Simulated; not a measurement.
## Where O_i (4-fold void) puts its levels in the gap of LiTaO3 (R3c)

Aim: at which Fermi levels does O_i (4-fold void) in LiTaO3 (R3c) change its charge? The model is a cell of 80 host atoms with 1 O put in.

Main program and level: unnamed code; place-levels on PBEsol runs: charge-transition levels and formation energies with image-charge correction and potential alignment at the atomic sites.

**1. Set-up**

The cell holds 81 atoms: 16 Li, 16 Ta and 49 O. Cell: a = 10.934 Å, b = 10.934 Å, c = 10.934 Å, α = 56.1°, β = 56.1°, γ = 56.1°. It derives from LiTaO3 (space group R3c). Nearest the centre at fractional (0.372, 0.286, 0.319): O81 at 0.00 Å, Li2 at 1.86 Å, O10 at 1.87 Å, O5 at 1.87 Å, O48 at 1.89 Å, Ta4 at 2.14 Å, O9 at 2.39 Å, O27 at 2.45 Å.

The host's dielectric constants go in as inputs: (5.06, 5.06, 5.17) for the electrons alone, (42.66, 42.66, 37.55) with the ions, from a response run on this crystal (DFPT, PBEsol) at that run's own cell.

The cell's shortest repeat is 10.3 Å.

**2. The runs of each charge state**

Levels follow from differences of total energies between charge states, each relaxed by itself.

Each atom starts 0.05 Å or so off its site in a random direction. Forces are taken at one point at (¼, ¼, ¼). The cell holds 2 electrons more than the neutral one, with a uniform background that keeps it neutral on the whole.

The sampling was tested on the host first: at the k-points planned (1x1x1 shifted 0.25 0.25 0.25) its energy lies 0.002 eV an atom from the dense-mesh value, under the bound of 0.02 eV set for this test; that bounds the host's error, not the defect's.

One of the inputs; charge, spin and start change from state to state.

Input file qm2.relax/input.yaml:

```yaml
crystal:
  lattice:
    - [5.13920616, 2.96712202, 9.18299694]
    - [-5.13920616, 2.96712202, 9.18299694]
    - [0.0, -5.93424415, 9.18299691]
  atoms:
    - { symbol: Li, position: [0.14120164, 0.14120164, 0.14120164] }
    - { symbol: Li, position: [0.39120164, 0.39120164, 0.39120164] }
[... 1 atom line left out ...]
    - { symbol: Ta, position: [0.24959563, 0.24959563, 0.24959563] }
    - { symbol: O, position: [0.43227095, 0.30853345, 0.11249782] }
[... 1 atom line left out ...]
    - { symbol: O, position: [0.36249782, 0.05853345, 0.18227095] }
[... 1 atom line left out ...]
    - { symbol: O, position: [0.11249782, 0.43227095, 0.30853345] }
    - { symbol: O, position: [0.30853345, 0.11249782, 0.43227095] }
    - { symbol: Li, position: [0.14120164, 0.14120164, 0.64120164] }
[... 1 atom line left out ...]
    - { symbol: Ta, position: [0.49959563, 0.49959563, 0.99959563] }
[... 2 atom lines left out ...]
    - { symbol: O, position: [0.18227095, 0.36249782, 0.55853345] }
    - { symbol: O, position: [0.36249782, 0.05853345, 0.68227095] }
[... 3 atom lines left out ...]
    - { symbol: Li, position: [0.14120164, 0.64120164, 0.14120164] }
[... 1 atom line left out ...]
    - { symbol: Ta, position: [0.49959563, 0.99959563, 0.49959563] }
[... 3 atom lines left out ...]
    - { symbol: O, position: [0.36249782, 0.55853345, 0.18227095] }
[... 13 atom lines left out ...]
    - { symbol: Li, position: [0.64120164, 0.14120164, 0.14120164] }
[... 1 atom line left out ...]
    - { symbol: Ta, position: [0.99959563, 0.49959563, 0.49959563] }
    - { symbol: Ta, position: [0.74959563, 0.24959563, 0.24959563] }
[... 1 atom line left out ...]
    - { symbol: O, position: [0.68227095, 0.36249782, 0.05853345] }
[... 1 atom line left out ...]
    - { symbol: O, position: [0.55853345, 0.18227095, 0.36249782] }
[... 20 atom lines left out ...]
    - { symbol: O, position: [0.61249782, 0.93227095, 0.30853345] }
[... 11 atom lines left out ...]
    - { symbol: O, position: [0.37181, 0.285581, 0.319469] }
  host:
    repeats: [2, 2, 2]
    atoms:
      - { symbol: Li, position: [0.28240328, 0.28240328, 0.28240328] }
      - { symbol: Li, position: [0.78240328, 0.78240328, 0.78240328] }
      # ... 8 more atoms of the perfect host
total_charge: -2
basis:
  ecutwfc: 420
  xc_grid: 2
hamiltonian:
  xc: pbesol
kpoints:
  mp_grid: { grid: [1, 1, 1], shift: [0.25, 0.25, 0.25] }
scf:
  occupations: { method: fixed }
  max_iter: 60
output:
  forces: true
  charged_corrections:
    epsilon: [5.06, 5.06, 5.17]
    static_epsilon: [42.66, 42.66, 37.55]
    defect_position: [0.37181, 0.285581, 0.319469]
relax:
  f_tol: 0.02
  max_steps: 80
  random_displacement: { amplitude: 0.05, seed: 9946 }
checkpoint:
  write: "../qm2.relax.run"
  compress: false
  write_wavefunctions: true
  write_every: 100000
```

Run with:

```sh
$ dft run input.yaml --threads 4 --pin off --max-ram 14131MiB --backend cpu --events-out ev --progress --plain --runs-dir out
```

The relaxed structure is kept and the sampling changed to a 2×2×2 shifted mesh.

The run of this state that the levels use, under PBEsol:

Input file qm2.point/input.yaml:

```yaml
crystal:
  checkpoint: "../qm2.relax.run"
  host: checkpoint
total_charge: -2
basis:
  ecutwfc: 420
  xc_grid: 2
hamiltonian:
  xc: pbesol
kpoints:
  mp_grid: { grid: [2, 2, 2], shift: [0.5, 0.5, 0.5] }
scf:
  occupations: { method: fermi_dirac, width: 0.01 }
  max_iter: 60
output:
  forces: true
  eigenvalues: true
  charged_corrections:
    epsilon: [5.06, 5.06, 5.17]
    static_epsilon: [42.66, 42.66, 37.55]
    defect_position: [0.37181, 0.285581, 0.319469]
  eigenstates: { localisation: true }
  populations: true
checkpoint:
  read: "../qm2.relax.run"
  write: "../qm2.point.run"
  compress: false
  write_wavefunctions: false
  write_every: 100000
```

Relaxations under PBEsol at one point at (¼, ¼, ¼); times on 4 threads of Arm Neoverse V1, shared host:

```tsv
charge	moment (μB)	occupations	outcome	steps	largest displacement against the far atoms (Å)	time
−2	0	fixed	converged	21	0.75	5.5 min
−2	2	fixed	converged	14	0.59	8.4 min
−1	1	fixed	converged	14	0.59	8.3 min
0	0	fixed	converged	20	1.15	5.2 min
0	2	fixed	converged	9	0.44	5.2 min
+1	1	fixed	converged	33	1.50	20 min
```

Single points under PBEsol at a 2×2×2 shifted mesh; times on 4 threads of Arm Neoverse V1, shared host:

```tsv
charge	moment (μB)	occupations	outcome	time
−2	0	fermi-dirac	converged	1.8 min
−2	2	fermi-dirac	converged	5.9 min
−1	1	fermi-dirac	converged	4 min
0	0	fermi-dirac	converged	2 min
0	2	fermi-dirac	converged	4.2 min
+1	1	fermi-dirac	converged	3.8 min
```

Distances (Å) from O81 to the nearest atoms after relaxation with PBEsol:

```tsv
charge	moment (μB)	1.	2.	3.	4.	5.	6.
−2	0	Li 1.94	Ta 1.99	Ta 2.00	Li 2.19	O 2.25	O 2.25
−2	2	O 1.99	Ta 2.01	Li 2.02	Ta 2.03	O 2.21	O 2.40
−1	1	O 1.99	Li 2.02	Ta 2.02	Ta 2.03	O 2.21	O 2.40
0	0	O 1.46	Ta 2.04	Ta 2.09	O 2.31	Li 2.54	O 2.57
0	2	Li 1.90	Ta 2.00	O 2.24	O 2.25	O 2.25	O 2.37
+1	1	O 1.33	Ta 2.12	Ta 2.15	O 2.46	O 2.53	Li 2.61
```

**3. Levels against the band edges, PBEsol**

A charged cell interacts with its images and the background, and its potential has another zero than the host's. place-levels removes the first by a point-charge model, screened by the static dielectric constant since the ions have relaxed around the charge, and the second by comparing potentials at atoms far from the defect.

The host is a run of the defect-free crystal in the same cutoffs, grids and k-points, so that basis and sampling errors cancel in part in the differences. Its band edges come from a run of the primitive cell that searches the zone for them. Chemical potentials are energies per atom of O (O2 molecule), run with the same functional and cutoff.

Input file levels.point.yaml:

```yaml
host:
  run: host.point.run
  levels_from: { run: edges.point.run }
states: [qm2.point.run, qm2_M2.point.run, qm1_M1.point.run, q0.point.run, q0_M2.point.run, qp1_M1.point.run]
geometry_from:
  qm2.point.run: qm2.relax.run
  qm2_M2.point.run: qm2_M2.relax.run
  qm1_M1.point.run: qm1_M1.relax.run
  q0.point.run: q0.relax.run
  q0_M2.point.run: q0_M2.relax.run
  qp1_M1.point.run: qp1_M1.relax.run
  host.point.run: host.relax.run
chemical_potentials:
  O:
    energy: -558.282649
    dataset: "<sha256 of the dataset>"
epsilon: [5.06, 5.06, 5.17]
static_epsilon: [42.66, 42.66, 37.55]
vertical:
  - { from: qm2.point.run, to: qm2.point_neutral.run }
  - { from: qm2_M2.point.run, to: qm2_M2.point_neutral.run }
  - { from: qm1_M1.point.run, to: qm1_M1.point_neutral.run }
  - { from: qp1_M1.point.run, to: qp1_M1.point_neutral.run }
```

Run with:

```sh
$ dft place-levels levels.point.yaml -- --threads 4 --pin off --max-ram 14131MiB
```

Numbers of over 12 decimals in the logs are rounded to 6 here.

Log:

```text
[... repeated set-up lines and file paths are left out, and long positions are rounded to six places ...]
(+1/0) 0.653 eV above the valence edge, 3.199 eV under the conduction edge
(0/-1) 2.194 eV above the valence edge, 1.659 eV under the conduction edge; not on the lower envelope
(-1/-2) 1.417 eV above the valence edge, 2.435 eV under the conduction edge; not on the lower envelope
(0/-2) 1.805 eV above the valence edge, 2.047 eV under the conduction edge: charges between them are lowest nowhere
formation energy of charge +1: +0.945 eV with the Fermi level at the valence edge
formation energy of charge 0: +1.598 eV with the Fermi level at the valence edge
formation energy of charge -1: +3.791 eV with the Fermi level at the valence edge
formation energy of charge -2: +5.209 eV with the Fermi level at the valence edge
vertical -2 to 0: no energy, since no alignment is typed
  the change from vertical[0].from (qm2.point.run) to vertical[0].to (qm2.point_neutral.run): by its potential at epsilon [5.06, 5.06, 5.17] it stands at 0.438 0.161 0.425, with an rms radius of about 3.7 Å (2.3 2.1 2.0 Å across the planes of the cell's [...]
vertical -2 to 0: no energy, since no alignment is typed
  the change from vertical[1].from (qm2_M2.point.run) to vertical[1].to (qm2_M2.point_neutral.run): by its spins about the atoms it stands at 0.341 0.150 0.414, with an rms radius of about 3.3 Å (1.9 1.9 1.8 Å across the planes of the cell's vectors); [...]
vertical -1 to 0: no energy, since no alignment is typed
  the change from vertical[2].from (qm1_M1.point.run) to vertical[2].to (qm1_M1.point_neutral.run): by its spins about the atoms it stands at 0.339 0.149 0.413, with an rms radius of about 1.9 Å (1.1 1.2 1.0 Å across the planes of the cell's vectors); [...]
vertical +1 to 0: no energy, since no alignment is typed
  the change from vertical[3].from (qp1_M1.point.run) to vertical[3].to (qp1_M1.point_neutral.run): by its potential at epsilon [5.06, 5.06, 5.17] it stands at 0.259 0.139 0.430, with an rms radius of about 1.4 Å (1.0 0.7 0.6 Å across the planes of the cell's [...]
  edges by pbesol of host.levels_from (edges.point.run), its mesh sampled to repeats of 35.97 Å (the valence edge +0.008 eV and the conduction edge -0.152 eV from those of the host's own run), gap 3.852 eV; the host is sampled to repeats of 20.56 Å
  the defect's cells are sampled to repeats of 20.56 Å, like sampling
  charge +1: -187735.6839 eV with its correction of +0.152 eV, at epsilon [42.66, 42.66, 37.55], aligned at sites: +0.0983 eV, mean over 28 atomic sites at or beyond 5.14 Å from the defect at [0.3718, 0.2856, 0.3195], with +0.000000 for the charge's moments [...]
  charge 0: +0.000 eV for its dipole among its images, +0.000 omitted
  charge -1: -187717.5361 eV with its correction of -0.091 eV, at epsilon [42.66, 42.66, 37.55], aligned at sites: +0.1445 eV, mean over 28 atomic sites at or beyond 5.14 Å from the defect at [0.3718, 0.2856, 0.3195], with +0.000000 for the charge's moments [...]
  charge -2: -187708.4681 eV with its correction of -0.111 eV, at epsilon [42.66, 42.66, 37.55], aligned at sites: +0.1628 eV, mean over 28 atomic sites at or beyond 5.14 Å from the defect at [0.3718, 0.2856, 0.3195], with +0.000000 for the charge's moments [...]
  charge 0: states[4] (q0_M2.point.run) stands 1.598 eV higher, with a moment of 2.00 μB against 0.00
  charge -2: states[1] (qm2_M2.point.run) stands 2.509 eV higher, with a moment of 2.00 μB against 0.00
  states[1] (qm2_M2.point.run): levels filled in part (TS 0.005 eV): its energy is of no whole electron's
  of states[5] (qp1_M1.point.run): its displacements don't fall off away from the defect: farther atoms stand 0.06 Å off the host's places. [...]
  of states[3] (q0.point.run): its displacements don't fall off away from the defect: farther atoms stand 0.032 Å off the host's places. [...]
  of states[2] (qm1_M1.point.run): its alignment with the host at atomic sites is doubtful: the mean over the far sites moves by -0.0934 eV from their farther parts to their nearer, more than 0.05 eV. [...]
  of states[0] (qm2.point.run): it parts from the run at its places by a charge that spreads by about 2.3 Å along one vector (1.5 Å or more is wide), by its potential at epsilon [5.06, 5.06, 5.17], taken for that of held ions (one typed too small widens it), [...]
  of states[4] (q0_M2.point.run): its sublattices stand up to 0.0223 Å off the host's, which by the two runs' forces adds about +0.01 eV to its energy against the host's, and moves the band edges: relax the crystal first, and build the cells on it; [...]
  of states[1] (qm2_M2.point.run): it parts from the run at its places by a charge that spreads by about 1.9 Å along one vector (1.5 Å or more is wide), by the spins about the atoms, where the cell does not tell a trapped carrier from a band state. [...]
  of vertical[0].from (qm2.point.run): its displacements don't fall off away from the defect: farther atoms stand 0.067 Å off the host's places. [...]
  vertical[0].to (qm2.point_neutral.run): levels filled in part (TS 0.013 eV): its energy is of no whole electron's
  of vertical[0].to (qm2.point_neutral.run): its displacements don't fall off away from the defect: farther atoms stand 0.067 Å off the host's places. [...]
  vertical[1].from (qm2_M2.point.run): levels filled in part (TS 0.005 eV): its energy is of no whole electron's
  of vertical[1].from (qm2_M2.point.run): its displacements don't fall off away from the defect: farther atoms stand 0.044 Å off the host's places. [...]
  of vertical[1].to (qm2_M2.point_neutral.run): its displacements don't fall off away from the defect: farther atoms stand 0.044 Å off the host's places. [...]
  of vertical[2].from (qm1_M1.point.run): its displacements don't fall off away from the defect: farther atoms stand 0.04 Å off the host's places. [...]
  of vertical[2].to (qm1_M1.point_neutral.run): its displacements don't fall off away from the defect: farther atoms stand 0.04 Å off the host's places. [...]
  of vertical[3].from (qp1_M1.point.run): its displacements don't fall off away from the defect: farther atoms stand 0.06 Å off the host's places. [...]
  of vertical[3].to (qp1_M1.point_neutral.run): its displacements don't fall off away from the defect: farther atoms stand 0.06 Å off the host's places. [...]
```

The job ended after 0.81 s (4 threads of Arm Neoverse V1, shared host).

[end of part 1 of 2]

[Logs are printed without paths, hosts, clocks, repeated set-up lines and the standing remarks that a program may print on its own settings, such as how far it seeks lower states.]

[Hosts, paths, dates, database ids (printed as entryN), source tags and the programs' standing remarks are cut or masked in the printed files.]

[Where a table of states has a column of steps, it counts the stored structures, which are thinned; the runs took as many ionic steps or more.]

[A defect's name tells the site on which it was built; relaxed atoms can leave that site.]

[For some hosts the program warned that the k-mesh of the response run may be too coarse for force constants and the static dielectric constant; such warnings are not shown here.]
